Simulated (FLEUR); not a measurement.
# Magnetic state of GdS from several starts, part 2 of 3

Wanted: the moments of GdS and the energy of each order that was tried.

FLEUR MaX-R8.1; PBEsol with U = 6.7 eV, J = 0.7 eV on Gd f; all-electron FLAPW, Dirac cores, scalar-relativistic bands.

So far, largest spin moment in the muffin-tin sphere (μB): step 2 (start 1: ferro +) 7.06.

**3. Order 2, typed as antiferro q=(0,0,1/2) +-**

Another pattern of signs weighs the neighbour shells otherwise.

This order needs a doubled cell of 4 atoms. The mesh is halved along the doubled vector, so that both cells sample the same points. The k list default-1 (kpts.xml, not shown) is a Γ-centred 6×6×3 mesh.

inp.xml

```
<?xml version="1.0" encoding="UTF-8" standalone="no"?>
<fleurInput fleurInputVersion="0.39">
   <comment>
      GdS
   </comment>
   <calculationSetup>
      <cutoffs Kmax="3.69" Gmax="11.1" GmaxXC="11.1" numbands="0"/>
      <scfLoop itmax="130" minDistance="0.0001" maxIterBroyd="15" imix="Anderson" alpha="0.05" precondParam="0.0" spinf="2.0" sdNocoIR="T"/>
      <coreElectrons ctail="T" frcor="F" kcrel="0" coretail_lmax="0"/>
      <xcFunctional name="PBEs" relativisticCorrections="F"/>
      <magnetism jspins="2"/>
      <soc l_soc="F" theta="0.0" phi="0.0" spav="F"/>
      <expertModes spex="0" secvar="F"/>
      <geometryOptimization l_f="F" forcealpha="1.0" forcemix="BFGS" epsdisp="0.00001" epsforce="0.00001"/>
      <ldaU l_linMix="F" mixParam="0.05" spinf="1.0"/>
   </calculationSetup>
   <cell>
      <bzIntegration valenceElectrons="48.0" mode="hist" fermiSmearingEnergy="0.00293995">
         <kPointListSelection listName="default-1"/>
         <xi:include xmlns:xi="http://www.w3.org/2001/XInclude" href="kpts.xml"> </xi:include>
      </bzIntegration>
      <xi:include xmlns:xi="http://www.w3.org/2001/XInclude" href="sym.xml"> </xi:include>
      <bulkLattice scale="1.0">
         <bravaisMatrix>
            <row-1>    0.0000000000000000     5.2829153233779733     5.2829153233779733</row-1>
            <row-2>    5.2829153233779733     0.0000000000000000     5.2829153233779733</row-2>
            <row-3>   10.5658306467559466    10.5658306467559466     0.0000000000000000</row-3>
         </bravaisMatrix>
      </bulkLattice>
   </cell>
   <atomSpecies>
      <species name="Gadolinium7.000" element="Gd" atomicNumber="64">
         <mtSphere radius="2.8" gridPoints="925" logIncrement="0.014"/>
         <atomicCutoffs lmax="10" lnonsphr="8"/>
         <electronConfig flipSpins="F">
            <coreConfig>(1s1/2) (2s1/2) (2p1/2) (2p3/2) (3s1/2) (3p1/2) (3p3/2) (4s1/2) (3d3/2) (3d5/2) (4p1/2) (4p3/2) (4d3/2) (4d5/2)</coreConfig>
            <valenceConfig>(5s1/2) (5p1/2) (5p3/2) (6s1/2) (4f5/2) (4f7/2) (5d3/2) (5d5/2)</valenceConfig>
            <stateOccupation state="(4f5/2)" spinUp="2.5" spinDown="0.5"/>
            <stateOccupation state="(4f7/2)" spinUp="4.0" spinDown="0.0"/>
            <stateOccupation state="(5d3/2)" spinUp="0.4" spinDown="0.0"/>
            <stateOccupation state="(5d5/2)" spinUp="0.6" spinDown="0.0"/>
         </electronConfig>
         <energyParameters s="6" p="6" d="5" f="4"/>
         <ldaU l="3" U="6.7" J="0.7" l_amf="F"/>
         <lo type="SCLO" l="0" n="5" eDeriv="0"/>
         <lo type="SCLO" l="1" n="5" eDeriv="0"/>
      </species>
      <species name="Gadolinium-7.000" element="Gd" atomicNumber="64">
         <mtSphere radius="2.8" gridPoints="925" logIncrement="0.014"/>
         <atomicCutoffs lmax="10" lnonsphr="8"/>
         <electronConfig flipSpins="F">
            <coreConfig>(1s1/2) (2s1/2) (2p1/2) (2p3/2) (3s1/2) (3p1/2) (3p3/2) (4s1/2) (3d3/2) (3d5/2) (4p1/2) (4p3/2) (4d3/2) (4d5/2)</coreConfig>
            <valenceConfig>(5s1/2) (5p1/2) (5p3/2) (6s1/2) (4f5/2) (4f7/2) (5d3/2) (5d5/2)</valenceConfig>
            <stateOccupation state="(4f5/2)" spinUp="0.5" spinDown="2.5"/>
            <stateOccupation state="(4f7/2)" spinUp="0.0" spinDown="4.0"/>
            <stateOccupation state="(5d3/2)" spinUp="0.0" spinDown="0.4"/>
            <stateOccupation state="(5d5/2)" spinUp="0.0" spinDown="0.6"/>
         </electronConfig>
         <energyParameters s="6" p="6" d="5" f="4"/>
         <ldaU l="3" U="6.7" J="0.7" l_amf="F"/>
         <lo type="SCLO" l="0" n="5" eDeriv="0"/>
         <lo type="SCLO" l="1" n="5" eDeriv="0"/>
      </species>
      <species name="Sulfur (S)" element="S" atomicNumber="16">
         <mtSphere radius="2.03" gridPoints="671" logIncrement="0.017"/>
         <atomicCutoffs lmax="8" lnonsphr="6"/>
         <electronConfig flipSpins="F">
            <coreConfig>(1s1/2) (2s1/2) (2p1/2) (2p3/2)</coreConfig>
            <valenceConfig>(3s1/2) (3p1/2) (3p3/2)</valenceConfig>
            <stateOccupation state="(3p1/2)" spinUp="0.666667" spinDown="0.666667"/>
            <stateOccupation state="(3p3/2)" spinUp="1.333333" spinDown="1.333333"/>
         </electronConfig>
         <energyParameters s="3" p="3" d="3" f="4"/>
      </species>
   </atomSpecies>
   <atomGroups>
      <atomGroup species="Gadolinium7.000">
         <relPos label="                   1">.0000000000 .0000000000 .0000000000</relPos>
         <force calculate="T" relaxXYZ="TTT"/>
      </atomGroup>
      <atomGroup species="Gadolinium-7.000">
         <relPos label="                   2">.0000000000 .0000000000 1.000/2.000</relPos>
         <force calculate="T" relaxXYZ="TTT"/>
      </atomGroup>
      <atomGroup species="Sulfur (S)">
         <relPos label="                   3">1.000/2.000 1.000/2.000 1.000/4.000</relPos>
         <relPos label="                   4">1.000/2.000 1.000/2.000 -1.000/4.000</relPos>
         <force calculate="T" relaxXYZ="TTT"/>
      </atomGroup>
   </atomGroups>
   <output dos="F" band="F" slice="F">
      <bandDOS minEnergy="-.5*Htr" maxEnergy="0.5*Htr" sigma="0.015" storeEVData="T"/>
      <plotting iplot="0" polar="F">
         <plot TwoD="T" vec1="  1.0  0.0  0.0" vec2="  0.0  1.0  0.0" vec3="  0.0  0.0  1.0" zero="  0.0  0.0  0.0" file="plot"/>
      </plotting>
      <moessbauerParams electricFieldGradient="F" isomerShift="F" coreHyperfine="F" valenceHyperfine="F"/>
   </output>
</fleurInput>
```

crystal.txt

```
GdS
&input film=F cartesian=F /
0.00000000000  2.79559839630  2.79559839630
2.79559839630  0.00000000000  2.79559839630
5.59119679260  5.59119679260  0.00000000000
1.8897261246
1.0 1.0 1.0

4
64 0.00000000000  0.00000000000  0.00000000000 : 7.000
64 0.00000000000  0.00000000000  0.50000000000 : -7.000
16 0.50000000000  0.50000000000  0.25000000000
16 0.50000000000  0.50000000000  0.75000000000

&kpt div1=6 div2=6 div3=3 gamma=T /
```

Run with:

```
$ OMP_NUM_THREADS=1 inpgen -f crystal.txt > inpgen.log  # inp.xml is then edited as shown
$ OMP_NUM_THREADS=1 mpirun -n 4 fleur_MPI > fleur.log
```

The log of the run:

```text
[banner, memory and clock lines left out]
Welcome to FLEUR        (www.flapw.de)
      MaX-Release 8.1          (www.max-centre.eu)

 ========== k-point set info ==========
 Selected k-point list: default-1
 k-point list type: mesh
 0 x 0 x 0
 Number of k points: 36

 ------------Calculation Setup---------------------------
 Number of PE/node        :            4
 Number of OMP-threads    :            1
 k-points in parallel     :            4
 pe's per k-point         :            1
 No of k-point loops      :            9
 Eigenvalue solver        :       lapack
 Number of basis functions:          542
 Approximate size of matrices (H+S) per k-point:         0.004 GB
 Iteration:     1   Distance:      23.49814786 me/bohr^3
 Iteration:     2   Distance:      22.45881663 me/bohr^3
 Iteration:     3   Distance:       6.95489345 me/bohr^3
 Iteration:     4   Distance:       3.31094883 me/bohr^3
 Iteration:     5   Distance:       1.29713555 me/bohr^3
 Iteration:     6   Distance:       0.24970260 me/bohr^3
 Iteration:     7   Distance:       0.21734746 me/bohr^3
 Iteration:     8   Distance:       0.07223847 me/bohr^3
 Iteration:     9   Distance:       0.02716391 me/bohr^3
 Iteration:    10   Distance:       0.01414356 me/bohr^3
 Iteration:    11   Distance:       0.00209036 me/bohr^3
 Iteration:    12   Distance:       0.00151722 me/bohr^3
 Iteration:    13   Distance:       0.00030108 me/bohr^3
 Iteration:    14   Distance:       0.00017493 me/bohr^3
 Iteration:    15   Distance:       0.00004117 me/bohr^3

 ********************************************************************
 Run finished successfully
 Stop message:
   all done
 ********************************************************************

--- out.xml (last complete iteration) ---
<iteration numberForCurrentRun="   15" overallNumber="   15">
         [... left out ...]
         <bandgap value="0.0000043231" units="eV"/>
         <sumValenceSingleParticleEnergies value="-7.1282731503" units="Htr"/>
         <FermiEnergy value="0.3776871459" units="Htr"/>
         <valenceDensity>
            <mtCharges spin="1">
               <mtCharge atomType="1" total="11.6318726" s="1.0704447" p="3.0004817" d="0.5673883" f="6.9871845"/>
               <mtCharge atomType="2" total="4.4839964" s="1.0592267" p="2.9738985" d="0.3836228" f="0.0607864"/>
               <mtCharge atomType="3" total="2.0275340" s="0.6888464" p="1.3113002" d="0.0261086" f="0.0010673"/>
            </mtCharges>
            <mtCharges spin="2">
               <mtCharge atomType="1" total="4.4839964" s="1.0592267" p="2.9738985" d="0.3836228" f="0.0607864"/>
               <mtCharge atomType="2" total="11.6318726" s="1.0704447" p="3.0004817" d="0.5673883" f="6.9871845"/>
               <mtCharge atomType="3" total="2.0275340" s="0.6888464" p="1.3113002" d="0.0261086" f="0.0010673"/>
            </mtCharges>
            <spinDependentCharge spin="1" total="24.0000000" interstitial="3.8290629" mtSpheres="20.1709371"/>
            <spinDependentCharge spin="2" total="24.0000000" interstitial="3.8290629" mtSpheres="20.1709371"/>
            <totalCharge value="48.0000000000"/>
         </valenceDensity>
         [... left out ...]
         <magneticMomentsInMTSpheres units="muBohr">
            <globalMagMoment atomType="1" vec="0.00000   0.00000   7.14788"/>
            <localMagMoment atomType="1" vec="0.00000   0.00000   7.14788"/>
            <globalMagMoment atomType="2" vec="0.00000   0.00000  -7.14788"/>
            <localMagMoment atomType="2" vec="0.00000   0.00000  -7.14788"/>
            <globalMagMoment atomType="3" vec="0.00000   0.00000   0.00000"/>
            <localMagMoment atomType="3" vec="0.00000   0.00000   0.00000"/>
         </magneticMomentsInMTSpheres>
         [... left out ...]
         <totalEnergy value="   -23350.8728411937" units="Htr">
            <sumOfEigenvalues value="   -14320.3781497903">
               <coreElectrons value="-14313.2498766400"/>
               <valenceElectrons value="-7.1282731503"/>
            </sumOfEigenvalues>
            <densityCoulombPotentialIntegral value="-38998.9037767094"/>
            <densityEffectivePotentialIntegral value="-39713.4184774440"/>
            <chargeDenXCDenIntegral value="-543.2464911133"/>
            <FockExchangeEnergyValence value="0.0000000000"/>
            <FockExchangeEnergyCore value="0.0000000000"/>
         [... left out ...]
            <dftUCorrection value="-1.5379754151"/>
            <tkbTimesEntropy value="0.0006956937"/>
            <freeEnergy value="-23350.8735368874"/>
            <extrapolationTo0K value="-23350.8731890406"/>
         </totalEnergy>
         [... left out ...]
         <ldaUDensityMatrixConvergence>
            <distance spin="1" distance="0.000002"/>
            <distance spin="2" distance="0.000002"/>
         </ldaUDensityMatrixConvergence>
         <densityConvergence units="me/bohr^3">
            <chargeDensity spin="1" distance="0.0000245409"/>
            <chargeDensity spin="2" distance="0.0000244411"/>
            <overallChargeDensity distance="0.0000265436"/>
            <spinDensity distance="0.0000411665"/>
         </densityConvergence>
      </iteration>
```

Wall time 40 s (4 MPI ranks of Intel Xeon Platinum 8488C (Sapphire Rapids), shared host); peak memory 0.45 GiB; 2.7 min of CPU time.

Spin moment in the muffin-tin sphere by atom:

| atom | spin moment in the muffin-tin sphere (μB) |
| --- | --- |
| Gd1 | 7.15 |
| Gd2 | -7.15 |
| S3 | 0.00 |
| S4 | 0.00 |

Numbers from this step:

```
free energy                                                       : -635409.6390 eV
program's band gap on this mesh (in a metal only a level spacing) : 4.32e-6 eV
magnetization                                                     : 0 μB
final state                                                       : antiferromagnetic
```

It lies 25.3 meV a seeded atom under the first start, and its largest moment is 7.15 μB against 7.06 μB.

**4. Start 3: antiferro q=(0,1/2,1/2) +-**

Another pattern of signs weighs the neighbour shells otherwise.

This order needs a doubled cell of 4 atoms. The mesh is halved along the doubled vector, so that both cells sample the same points. The k list default-1 (kpts.xml, not shown) is a Γ-centred 6×3×6 mesh.

Changes to inp.xml since step 3:

```diff
@@ -25,4 +25,4 @@
             <row-1>    0.0000000000000000     5.2829153233779733     5.2829153233779733</row-1>
-            <row-2>    5.2829153233779733     0.0000000000000000     5.2829153233779733</row-2>
-            <row-3>   10.5658306467559466    10.5658306467559466     0.0000000000000000</row-3>
+            <row-2>   10.5658306467559466     0.0000000000000000    10.5658306467559466</row-2>
+            <row-3>   10.5658306467559466     5.2829153233779733     5.2829153233779733</row-3>
          </bravaisMatrix>
@@ -81,3 +81,3 @@
       <atomGroup species="Gadolinium-7.000">
-         <relPos label="                   2">.0000000000 .0000000000 1.000/2.000</relPos>
+         <relPos label="                   2">.0000000000 1.000/2.000 .0000000000</relPos>
          <force calculate="T" relaxXYZ="TTT"/>
@@ -85,4 +85,7 @@
       <atomGroup species="Sulfur (S)">
-         <relPos label="                   3">1.000/2.000 1.000/2.000 1.000/4.000</relPos>
-         <relPos label="                   4">1.000/2.000 1.000/2.000 -1.000/4.000</relPos>
+         <relPos label="                   3">1.000/2.000 .0000000000 1.000/2.000</relPos>
+         <force calculate="T" relaxXYZ="TTT"/>
+      </atomGroup>
+      <atomGroup species="Sulfur (S)">
+         <relPos label="                   4">1.000/2.000 1.000/2.000 1.000/2.000</relPos>
          <force calculate="T" relaxXYZ="TTT"/>
```

crystal.txt

```
GdS
&input film=F cartesian=F /
0.00000000000  2.79559839630  2.79559839630
5.59119679260  0.00000000000  5.59119679260
5.59119679260  2.79559839630  2.79559839630
1.8897261246
1.0 1.0 1.0

4
64 0.00000000000  0.00000000000  0.00000000000 : 7.000
64 0.00000000000  0.50000000000  0.00000000000 : -7.000
16 0.50000000000  0.00000000000  0.50000000000
16 0.50000000000  0.50000000000  0.50000000000

&kpt div1=6 div2=3 div3=6 gamma=T /
```

The log of the run:

```text
[banner, memory and clock lines left out]
Welcome to FLEUR        (www.flapw.de)
      MaX-Release 8.1          (www.max-centre.eu)

 ========== k-point set info ==========
 Selected k-point list: default-1
 k-point list type: mesh
 0 x 0 x 0
 Number of k points: 36

 [... set-up left out ...]
 Iteration:     1   Distance:      23.46115000 me/bohr^3
 Iteration:     2   Distance:      22.42629529 me/bohr^3
 Iteration:     3   Distance:       6.99064297 me/bohr^3
 Iteration:     4   Distance:       3.39895424 me/bohr^3
 Iteration:     5   Distance:       1.30056014 me/bohr^3
[...]
[... left out ...]
            <freeEnergy value="-23350.8723217299"/>
            <extrapolationTo0K value="-23350.8719501337"/>
         </totalEnergy>
         [... left out ...]
         <ldaUDensityMatrixConvergence>
            <distance spin="1" distance="0.000001"/>
            <distance spin="2" distance="0.000001"/>
         </ldaUDensityMatrixConvergence>
         <densityConvergence units="me/bohr^3">
            <chargeDensity spin="1" distance="0.0000253160"/>
            <chargeDensity spin="2" distance="0.0000253157"/>
            <overallChargeDensity distance="0.0000237381"/>
            <spinDensity distance="0.0000447223"/>
         </densityConvergence>
      </iteration>
```

Elapsed: 46 s, on 4 MPI ranks; peak memory 0.48 GiB; 3.1 min of CPU time.

Spin moment in the muffin-tin sphere by atom:

| atom | spin moment in the muffin-tin sphere (μB) |
| --- | --- |
| Gd1 | 7.10 |
| Gd2 | -7.10 |
| S3 | 0.01 |
| S4 | -0.01 |

This step gave:

- free energy: -635409.6059 eV
- program's band gap on this mesh (in a metal only a level spacing): 0 eV
- magnetization: 0 μB
- final state: antiferromagnetic

It lies 8.80 meV a seeded atom under the first start, and its largest moment is 7.10 μB against 7.06 μB.

**5. Energies of the orders**

Free energies are divided by the number of seeded atoms, so that cells of unlike size compare. Wavevectors q in the names are fractions of the primitive cell's reciprocal vectors.

Orders:

| start | final state | typed order kept | energy over the lowest (meV a seeded atom) | largest sphere moment (μB) | net moment (μB a primitive cell) | mesh matched | CPU time (s) |
| --- | --- | --- | --- | --- | --- | --- | --- |
| ferro + | ferromagnetic | yes | 25.34 | 7.065 | 7.086 | yes | 37.83 |
| antiferro q=(0,0,1/2) +- | antiferromagnetic | yes | 0 | 7.148 | 0 | yes | 159.3 |
| antiferro q=(0,1/2,1/2) +- | antiferromagnetic | yes | 16.53 | 7.096 | 0 | yes | 184.3 |

(Continued in part 3 of 3.)

[Logs and program files are shortened in this print: banners, set-up blocks, solver, clock and traceback lines can be left out without a mark of their own.]

[Logs are printed without paths, hosts, clocks, repeated set-up lines and the standing remarks that a program may print on its own settings, such as how far it seeks lower states.]

[Hosts, paths, dates, database ids (printed as entryN), source tags and the programs' standing remarks are cut or masked in the printed files.]

[Where a cell is said to come from a database of computed structures, the database is the Materials Project.]
